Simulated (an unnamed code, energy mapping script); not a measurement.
# MnS2 monolayer: energy mapping under PBE+U (3.4 eV), part 2 of 3

How strongly do the moments of MnS2 monolayer couple under PBE+U (3.4 eV)? The plan is to run several orders and fit a Heisenberg model.

PBE with U = 3.4 eV on Mn d, ortho-atomic projectors; plane waves, U on orthogonalised atomic orbitals unless named otherwise, collinear spin, no spin–orbit coupling.

So far. Step 4 (Run 1 (parallel; cell A, 6 atoms)): The run ends ferromagnetic.

### 5. Compensated +− start in cell A (6 atoms)

This order reverses 4 of the 6 neighbours at 3.36 Å, 4 of the 6 neighbours at 5.82 Å and 0 of the 6 neighbours at 6.72 Å, counted for an average magnetic atom.

Input file input.yaml:

```yaml
crystal:
  lattice:
    - [3.362157862, 0.0, 0.0]
    - [-3.362157862, 5.82342824, 0.0]
    - [0.0, 0.0, 17.614128]
  atoms:
    - { symbol: Mn, position: [0.0, 0.0, 0.5], spin: 4.5 }
    - { symbol: Mn, position: [0.0, 0.5, 0.5], spin: -4.5 }
    - { symbol: S, position: [0.333333333, 0.333333334, 0.574205] }
    - { symbol: S, position: [0.333333333, 0.833333333, 0.574205] }
    - { symbol: S, position: [0.666666667, 0.166666666, 0.425795] }
    - { symbol: S, position: [0.666666667, 0.666666667, 0.425795] }
magnetization:
  spin_polarized: true
kpoints:
  mp_grid: { grid: [12, 6, 1] }
hamiltonian:
  xc: pbe
  hubbard:
    sites:
      - { species: Mn, l: d, u_eff: 3.4 }
      - { site: 0, l: d, u_eff: 3.4, starting_ns: [{ spin: up, occupation_matrix: mn1_major }, { spin: down, occupation_matrix: mn1_minor }] }
      - { site: 1, l: d, u_eff: 3.4, starting_ns: [{ spin: up, occupation_matrix: mn1_minor }, { spin: down, occupation_matrix: mn1_major }] }
    projectors: ortho-atomic
    occupation_matrices:
      mn1_major:
        matrix:
          - [0.991, 0.0, 0.0, 0.0, 0.0]
          - [0.0, 0.835, 0.0, 0.0, -0.107]
          - [0.0, 0.0, 0.835, -0.107, 0.0]
          - [0.0, 0.0, -0.107, 0.919, 0.0]
          - [0.0, -0.107, 0.0, 0.0, 0.919]
      mn1_minor:
        matrix:
          - [0.07, 0.0, 0.0, 0.0, 0.0]
          - [0.0, 0.277, 0.0, 0.0, 0.139]
          - [0.0, 0.0, 0.277, 0.139, 0.0]
          - [0.0, 0.0, 0.139, 0.178, 0.0]
          - [0.0, 0.139, 0.0, 0.0, 0.178]
scf:
  occupations: { method: fermi_dirac, width: 0.07 }
output:
  eigenvalues: true
  write_density: true
  write_potential: true
  elf: true
  volumetric_format: npy
```

Started as:

```console
> dft run input.yaml --threads 4 --pin off --max-ram 8192MiB --backend cpu --events-out ev --progress --plain --runs-dir out
```

Numbers of over 12 decimals in the logs are rounded to 6 here.

Log:

```text
[...]
Crystal: 6 atoms, lattice volume = 344.872 Å³
Basis set: ecut = 420 eV, 6743 PW (Γ)
Bands: 38, of which v1, the nominal top of the filled ones, is band 27 counted from 1 (26 counted from 0)
Symmetry: 4 space group operations
[...]
k-points: 25 of 72
[...]
Starting moments: Σ|m| = 9 μB on 2 of 6 sites
Starting magnetic order: antiferromagnet; a translation exchanges its spin sublattices: spin-degenerate at every k-point
[...]
the translation (0, 0.5, 0) carries every atom to within crystal.symmetry.tolerance of an atom of its element with the starting moment reversed, but both spin channels are solved: the dense FFT box has an odd point count along it
SCF iter   1: F=—  HF=-11404.184521 eV  |F-HF|=—  |Δ(HF+E_count)|=         —  Δρ=2.52e-2 (↑2.52e-2 ↓2.52e-2)  dr2=1.68e0  dr2_m=1.65e0  M=0.000 μB ∫|m|=8.139 μB  β_m=0.30  ethr=3.10e-3  ⟨swp⟩=9.1  Hψ=10074  notcnv=0  defer=52
[...]
SCF iter  17: F=-11405.073768 eV  HF=-11405.073768 eV  |F-HF|=3.17e-8  |Δ(HF+E_count)|=   7.67e-8  Δρ=1.66e-6 (↑1.66e-6 ↓1.26e-6)  dr2=4.17e-8  dr2_m=2.99e-9  M=0.000 μB ∫|m|=7.835 μB  ethr=1.61e-10  ⟨swp⟩=1.0  Hψ=4769  notcnv=0
SCF 1 converged in 17 iterations: F = -11405.073768 eV  dr2 = 4.17e-8
[...]
SCF converged after 17 iterations
[...]
Magnetization: 0.0000 μB (27.0000 up, 27.0000 down)
Absolute magnetization: 7.8326 μB (∫|ρ↑−ρ↓|, with the PAW one-centre terms)
[...]
Per-site moments (μB) at R_I (Å): [(3.178766, 0.965323), (-3.178762, 0.965323), (0.062426, 0.965323), (-0.062424, 0.965323), (-0.062424, 0.965323), (0.062426, 0.965323)]
Free energy (F): -11405.073768 eV
[...]
Internal energy: -11405.064094 eV  (E = F + TS)
E sigma→0 (E₀):  -11405.068931 eV
Entropy (-TS):   -0.009674 eV (-1.612 meV/atom)
Fermi energy:    -1.399797 eV
[...]
--- Specified on-site occupations, and those of the state reported ---
  electrons in the specified blocks: 10.9580 specified, 10.9853 found
[...]
--- Band table (eV; the first three rows and the last of 50) ---
  k-point 0 ↑: bands = [... 23 lower, -3.3409, -2.6427, -1.4625, -1.4592, -0.4780, -0.1585, 0.0486, 1.2032, ... 7 higher]
  k-point 1 ↑: bands = [... 23 lower, -3.1771, -2.5024, -1.9219, -1.6455, -0.3147, -0.2966, 0.0548, 1.2231, ... 7 higher]
  k-point 2 ↑: bands = [... 23 lower, -2.8583, -2.7249, -2.2286, -2.0052, -0.7549, -0.0351, 0.0585, 1.1518, ... 7 higher]
  k-point 24 ↓: bands = [... 23 lower, -4.1153, -3.9148, -3.1730, -2.9822, -1.1313, -0.2642, 0.5010, 0.7552, ... 7 higher]
Occupation matrices written to <dir>
```

It took 19 s on 4 threads of Arm Neoverse V2, shared host; peak memory 1.3 GiB.

Spin moment in the sphere by atom:

```tsv
atom	spin moment in the sphere (μB)
Mn1	3.18
Mn2	-3.18
S3	0.06
S4	-0.06
S5	-0.06
S6	0.06
```

The run ends antiferromagnetic, 72.22 meV a magnetic atom above the parallel order of its cell (energies taken at zero occupation width, not the printed F).

Spin density in the cb plane at fractional x = 0.000, with atoms of Mn within 0.2 Å of it.

Values in e/Å³, 9 rows by 16 columns, each cell a mean:
```
 0.0  0.0  0.0  0.0  0.0  0.0  0.0  0.7  1.1  0.0  0.0  0.0  0.0  0.0  0.0  0.0
 0.0  0.0  0.0  0.0  0.0  0.0  0.0  0.0  0.0  0.0  0.0  0.0  0.0  0.0  0.0  0.0
 0.0  0.0  0.0  0.0  0.0  0.0  0.0  0.0  0.0  0.0  0.0  0.0  0.0  0.0  0.0  0.0
 0.0  0.0  0.0  0.0  0.0  0.0  0.0 -0.4 -0.6  0.0  0.0  0.0  0.0  0.0  0.0  0.0
 0.0  0.0  0.0  0.0  0.0  0.0  0.0 -1.4 -2.3  0.0  0.0  0.0  0.0  0.0  0.0  0.0
 0.0  0.0  0.0  0.0  0.0  0.0  0.0 -0.1 -0.2  0.0  0.0  0.0  0.0  0.0  0.0  0.0
 0.0  0.0  0.0  0.0  0.0  0.0  0.0  0.0  0.0  0.0  0.0  0.0  0.0  0.0  0.0  0.0
 0.0  0.0  0.0  0.0  0.0  0.0  0.0  0.1  0.1  0.0  0.0  0.0  0.0  0.0  0.0  0.0
 0.0  0.0  0.0  0.0  0.0  0.0  0.0  1.1  1.9  0.0  0.0  0.0  0.0  0.0  0.0  0.0
```
Columns run along c (17.6 Å), rows up along b (6.7 Å). Atoms in or near the plane, at fractional coordinates: Mn at (0.50, 0.00), Mn at (0.50, 0.50).

ELF in the cb plane at fractional x = 0.000, with atoms of Mn within 0.2 Å of it. It is the smooth field of the valence electrons, not physical close to the nuclei.

Values, 9 rows by 16 columns, each cell a mean:
```
0.00 0.00 0.00 0.00 0.00 0.03 0.18 0.35 0.42 0.21 0.04 0.00 0.00 0.00 0.00 0.00
0.00 0.00 0.00 0.00 0.01 0.24 0.65 0.46 0.36 0.68 0.33 0.02 0.00 0.00 0.00 0.00
0.00 0.00 0.00 0.00 0.02 0.30 0.71 0.50 0.40 0.73 0.39 0.03 0.00 0.00 0.00 0.00
0.00 0.00 0.00 0.00 0.00 0.06 0.29 0.32 0.34 0.31 0.08 0.00 0.00 0.00 0.00 0.00
0.00 0.00 0.00 0.00 0.00 0.01 0.08 0.44 0.57 0.09 0.01 0.00 0.00 0.00 0.00 0.00
0.00 0.00 0.00 0.00 0.00 0.11 0.43 0.33 0.30 0.46 0.16 0.01 0.00 0.00 0.00 0.00
0.00 0.00 0.00 0.00 0.02 0.33 0.74 0.53 0.43 0.75 0.43 0.04 0.00 0.00 0.00 0.00
0.00 0.00 0.00 0.00 0.01 0.17 0.55 0.38 0.31 0.58 0.23 0.01 0.00 0.00 0.00 0.00
0.00 0.00 0.00 0.00 0.00 0.01 0.11 0.40 0.51 0.12 0.02 0.00 0.00 0.00 0.00 0.00
```
Columns run along c (17.6 Å), rows up along b (6.7 Å). Atoms in or near the plane, at fractional coordinates: Mn at (0.50, 0.00), Mn at (0.50, 0.50).

### 6. Parallel start in cell B (9 atoms)

The parallel order again, as the reference for this cell.

Input file input.yaml:

```yaml
crystal:
  lattice:
    - [0.0, 5.82342824, 0.0]
    - [-5.043236793, 8.73514236, 0.0]
    - [0.0, 0.0, 17.614128]
  atoms:
    - { symbol: Mn, position: [0.0, 0.0, 0.5], spin: 4.5 }
    - { symbol: Mn, position: [0.0, 0.333333333, 0.5], spin: 4.5 }
    - { symbol: Mn, position: [0.0, 0.666666667, 0.5], spin: 4.5 }
    - { symbol: S, position: [0.333333333, 0.0, 0.574205] }
    - { symbol: S, position: [0.333333333, 0.333333334, 0.574205] }
    - { symbol: S, position: [0.333333333, 0.666666667, 0.574205] }
    - { symbol: S, position: [0.666666667, 0.666666666, 0.425795] }
    - { symbol: S, position: [0.666666667, 0.0, 0.425795] }
    - { symbol: S, position: [0.666666667, 0.333333333, 0.425795] }
magnetization:
  spin_polarized: true
kpoints:
  mp_grid: { grid: [12, 12, 1] }
hamiltonian:
  xc: pbe
  hubbard:
    sites:
      - { species: Mn, l: d, u_eff: 3.4 }
      - { site: 0, l: d, u_eff: 3.4, starting_ns: [{ spin: up, occupation_matrix: mn1_major }, { spin: down, occupation_matrix: mn1_minor }] }
      - { site: 1, l: d, u_eff: 3.4, starting_ns: [{ spin: up, occupation_matrix: mn1_major }, { spin: down, occupation_matrix: mn1_minor }] }
      - { site: 2, l: d, u_eff: 3.4, starting_ns: [{ spin: up, occupation_matrix: mn1_major }, { spin: down, occupation_matrix: mn1_minor }] }
    projectors: ortho-atomic
    occupation_matrices:
      mn1_major:
        matrix:
          - [0.991, 0.0, 0.0, 0.0, 0.0]
          - [0.0, 0.835, 0.0, 0.0, -0.107]
          - [0.0, 0.0, 0.835, -0.107, 0.0]
          - [0.0, 0.0, -0.107, 0.919, 0.0]
          - [0.0, -0.107, 0.0, 0.0, 0.919]
      mn1_minor:
        matrix:
          - [0.07, 0.0, 0.0, 0.0, 0.0]
          - [0.0, 0.277, 0.0, 0.0, 0.139]
          - [0.0, 0.0, 0.277, 0.139, 0.0]
          - [0.0, 0.0, 0.139, 0.178, 0.0]
          - [0.0, 0.139, 0.0, 0.0, 0.178]
scf:
  occupations: { method: fermi_dirac, width: 0.07 }
output:
  eigenvalues: true
```

Log:

```text
[...]
Crystal: 9 atoms, lattice volume = 517.308 Å³
Basis set: ecut = 420 eV, 10127 PW (Γ)
Bands: 57, of which v1, the nominal top of the filled ones, is band 41 counted from 1 (40 counted from 0)
Symmetry: 36 space group operations
[...]
k-points: 19 of 144
[...]
Starting moments: Σ|m| = 13.5 μB on 3 of 9 sites
[...]
k-point 1 ↑: bands = [... 37 lower, -4.0248, -3.8204, -3.6813, -3.6649, -3.5443, -2.4549, -1.4385, -1.3464, ... 12 higher]
  k-point 2 ↑: bands = [... 37 lower, -4.0685, -3.8647, -3.6094, -3.4706, -3.2212, -2.3422, -1.7546, -1.4574, ... 12 higher]
  k-point 18 ↓: bands = [... 37 lower, 0.0138, 0.0138, 1.0006, 1.0006, 1.0006, 1.1980, 1.1980, 1.1980, ... 12 higher]
Occupation matrices written to <dir>
[key lines of the parts left out:]
SCF converged after 15 iterations
Magnetization: 9.0008 μB (45.0004 up, 35.9996 down)
Free energy (F): -17107.826145 eV
Fermi energy:    -1.254164 eV
```

Run time: 27 s. Hardware: 4 threads; peak memory 1.8 GiB; 1.8 min of CPU time.

The run ends ferromagnetic. For each magnetic atom its energy differs from the parallel run of the first cell by 0.07 meV, an error that one common reference would have brought in.

### 7. Uncompensated ++− start in cell B (9 atoms)

This order reverses 4 of the 6 neighbours at 3.36 Å, 0 of the 6 neighbours at 5.82 Å and 4 of the 6 neighbours at 6.72 Å, counted for an average magnetic atom.

Edit input.yaml of step 6 so:

```diff
@@ -8,3 +8,3 @@
     - { symbol: Mn, position: [0.0, 0.333333333, 0.5], spin: 4.5 }
-    - { symbol: Mn, position: [0.0, 0.666666667, 0.5], spin: 4.5 }
+    - { symbol: Mn, position: [0.0, 0.666666667, 0.5], spin: -4.5 }
     - { symbol: S, position: [0.333333333, 0.0, 0.574205] }
@@ -26,3 +26,3 @@
       - { site: 1, l: d, u_eff: 3.4, starting_ns: [{ spin: up, occupation_matrix: mn1_major }, { spin: down, occupation_matrix: mn1_minor }] }
-      - { site: 2, l: d, u_eff: 3.4, starting_ns: [{ spin: up, occupation_matrix: mn1_major }, { spin: down, occupation_matrix: mn1_minor }] }
+      - { site: 2, l: d, u_eff: 3.4, starting_ns: [{ spin: up, occupation_matrix: mn1_minor }, { spin: down, occupation_matrix: mn1_major }] }
     projectors: ortho-atomic
```

Log:

```text
[...]
Crystal: 9 atoms, lattice volume = 517.308 Å³
Basis set: ecut = 420 eV, 10127 PW (Γ)
Bands: 57, of which v1, the nominal top of the filled ones, is band 41 counted from 1 (40 counted from 0)
Symmetry: 12 space group operations
[...]
k-points: 19 of 144
[...]
Starting moments: Σ|m| = 13.5 μB on 3 of 9 sites
[...]
k-point 1 ↑: bands = [... 37 lower, -3.8003, -3.6506, -2.5520, -1.5771, -1.4720, -0.8377, -0.7990, -0.3092, ... 12 higher]
  k-point 2 ↑: bands = [... 37 lower, -3.6640, -3.3851, -2.4280, -1.9634, -1.6323, -0.9348, -0.7956, -0.3266, ... 12 higher]
  k-point 18 ↓: bands = [... 37 lower, -2.7230, -2.7061, -0.6923, -0.6923, 0.3461, 0.7275, 0.7275, 0.9389, ... 12 higher]
Occupation matrices written to <dir>
[key lines of the parts left out:]
SCF converged after 17 iterations
Magnetization: 3.0015 μB (42.0008 up, 38.9992 down)
Free energy (F): -17107.666210 eV
Fermi energy:    -1.284152 eV
```

Wall time 32 s (4 threads); peak memory 1.8 GiB.

The run ends ferrimagnetic, 52.16 meV a magnetic atom above the parallel order of its cell (energies taken at zero occupation width, not the printed F).

### 8. Parallel start in cell C (9 atoms)

The parallel order again, as the reference for this cell.

This run holds the same structure in another cell (a 5.823 → 3.362 Å, γ 30.0 → 120.0°).

Input file input.yaml:

```yaml
crystal:
  lattice:
    - [3.362157862, 0.0, 0.0]
    - [-5.043236793, 8.73514236, 0.0]
    - [0.0, 0.0, 17.614128]
  atoms:
    - { symbol: Mn, position: [0.0, 0.0, 0.5], spin: 4.5 }
    - { symbol: Mn, position: [0.0, 0.333333333, 0.5], spin: 4.5 }
    - { symbol: Mn, position: [0.0, 0.666666667, 0.5], spin: 4.5 }
    - { symbol: S, position: [0.333333333, 0.222222222, 0.574205] }
    - { symbol: S, position: [0.333333333, 0.555555556, 0.574205] }
    - { symbol: S, position: [0.333333333, 0.888888889, 0.574205] }
    - { symbol: S, position: [0.666666667, 0.111111111, 0.425795] }
    - { symbol: S, position: [0.666666667, 0.444444444, 0.425795] }
    - { symbol: S, position: [0.666666667, 0.777777778, 0.425795] }
magnetization:
  spin_polarized: true
kpoints:
  mp_grid: { grid: [12, 4, 1] }
hamiltonian:
  xc: pbe
  hubbard:
    sites:
      - { species: Mn, l: d, u_eff: 3.4 }
      - { site: 0, l: d, u_eff: 3.4, starting_ns: [{ spin: up, occupation_matrix: mn1_major }, { spin: down, occupation_matrix: mn1_minor }] }
      - { site: 1, l: d, u_eff: 3.4, starting_ns: [{ spin: up, occupation_matrix: mn1_major }, { spin: down, occupation_matrix: mn1_minor }] }
      - { site: 2, l: d, u_eff: 3.4, starting_ns: [{ spin: up, occupation_matrix: mn1_major }, { spin: down, occupation_matrix: mn1_minor }] }
    projectors: ortho-atomic
    occupation_matrices:
      mn1_major:
        matrix:
          - [0.991, 0.0, 0.0, 0.0, 0.0]
          - [0.0, 0.835, 0.0, 0.0, -0.107]
          - [0.0, 0.0, 0.835, -0.107, 0.0]
          - [0.0, 0.0, -0.107, 0.919, 0.0]
          - [0.0, -0.107, 0.0, 0.0, 0.919]
      mn1_minor:
        matrix:
          - [0.07, 0.0, 0.0, 0.0, 0.0]
          - [0.0, 0.277, 0.0, 0.0, 0.139]
          - [0.0, 0.0, 0.277, 0.139, 0.0]
          - [0.0, 0.0, 0.139, 0.178, 0.0]
          - [0.0, 0.139, 0.0, 0.0, 0.178]
scf:
  occupations: { method: fermi_dirac, width: 0.07 }
output:
  eigenvalues: true
```

Log:

```text
[...]
Crystal: 9 atoms, lattice volume = 517.308 Å³
Basis set: ecut = 420 eV, 10135 PW (Γ)
Bands: 57, of which v1, the nominal top of the filled ones, is band 41 counted from 1 (40 counted from 0)
Symmetry: 12 space group operations
[...]
k-points: 17 of 48
[...]
Starting moments: Σ|m| = 13.5 μB on 3 of 9 sites
[...]
k-point 1 ↑: bands = [... 37 lower, -3.2232, -3.2036, -3.0733, -2.3789, -2.3220, -2.1306, -1.6638, -1.4051, ... 12 higher]
  k-point 2 ↑: bands = [... 37 lower, -3.3720, -3.2558, -2.4619, -2.4619, -2.1012, -2.1012, -1.6848, -1.6848, ... 12 higher]
  k-point 16 ↓: bands = [... 37 lower, 0.0928, 0.5755, 0.7689, 0.8039, 0.8039, 1.0995, 1.2098, 1.2098, ... 12 higher]
Occupation matrices written to <dir>
[key lines of the parts left out:]
SCF converged after 15 iterations
Magnetization: 9.0011 μB (45.0006 up, 35.9994 down)
Free energy (F): -17107.826439 eV
Fermi energy:    -1.252918 eV
```

The job ended after 27 s (4 threads; peak memory 1.6 GiB; 1.8 min of CPU time).

The run ends ferromagnetic. For each magnetic atom its energy differs from the parallel run of the first cell by 0.00 meV, an error that one common reference would have brought in.

### 9. Run 6 (uncompensated ++−; cell C, 9 atoms)

This order reverses 2.67 of the 6 neighbours at 3.36 Å, 4 of the 6 neighbours at 5.82 Å and 2.67 of the 6 neighbours at 6.72 Å, counted for an average magnetic atom.

Edit input.yaml of step 8 so:

```diff
@@ -8,3 +8,3 @@
     - { symbol: Mn, position: [0.0, 0.333333333, 0.5], spin: 4.5 }
-    - { symbol: Mn, position: [0.0, 0.666666667, 0.5], spin: 4.5 }
+    - { symbol: Mn, position: [0.0, 0.666666667, 0.5], spin: -4.5 }
     - { symbol: S, position: [0.333333333, 0.222222222, 0.574205] }
@@ -26,3 +26,3 @@
       - { site: 1, l: d, u_eff: 3.4, starting_ns: [{ spin: up, occupation_matrix: mn1_major }, { spin: down, occupation_matrix: mn1_minor }] }
-      - { site: 2, l: d, u_eff: 3.4, starting_ns: [{ spin: up, occupation_matrix: mn1_major }, { spin: down, occupation_matrix: mn1_minor }] }
+      - { site: 2, l: d, u_eff: 3.4, starting_ns: [{ spin: up, occupation_matrix: mn1_minor }, { spin: down, occupation_matrix: mn1_major }] }
     projectors: ortho-atomic
```

Log:

```text
[...]
Crystal: 9 atoms, lattice volume = 517.308 Å³
Basis set: ecut = 420 eV, 10135 PW (Γ)
Bands: 57, of which v1, the nominal top of the filled ones, is band 41 counted from 1 (40 counted from 0)
Symmetry: 4 space group operations
[...]
k-points: 17 of 48
[...]
Starting moments: Σ|m| = 13.5 μB on 3 of 9 sites
[...]
k-point 1 ↑: bands = [... 37 lower, -2.4577, -2.3499, -2.3428, -1.8239, -1.5509, -0.8106, -0.2460, -0.1662, ... 12 higher]
  k-point 2 ↑: bands = [... 37 lower, -2.5652, -2.2222, -2.1445, -2.0306, -1.7966, -0.7960, -0.4988, -0.1497, ... 12 higher]
  k-point 16 ↓: bands = [... 37 lower, -3.2594, -3.1194, -0.6807, -0.5739, 0.3568, 0.6488, 0.6676, 0.8446, ... 12 higher]
Occupation matrices written to <dir>
[key lines of the parts left out:]
SCF converged after 16 iterations
Magnetization: 3.0022 μB (42.0011 up, 38.9989 down)
Free energy (F): -17107.702990 eV
Fermi energy:    -1.276669 eV
```

Elapsed: 26 s, on 4 threads; peak memory 1.7 GiB; 1.7 min of CPU time.

The run ends ferrimagnetic, 40.16 meV a magnetic atom above the parallel order of its cell (energies taken at zero occupation width, not the printed F).

(Continued in part 3 of 3.)

[Logs and program files are shortened in this print: banners, set-up blocks, solver, clock and traceback lines can be left out without a mark of their own.]

[Logs are printed without paths, hosts, clocks, repeated set-up lines and the standing remarks that a program may print on its own settings, such as how far it seeks lower states.]

[Hosts, paths, dates, database ids (printed as entryN), source tags and the programs' standing remarks are cut or masked in the printed files.]

[Where a cell is said to come from a database of computed structures, the database is the Materials Project.]
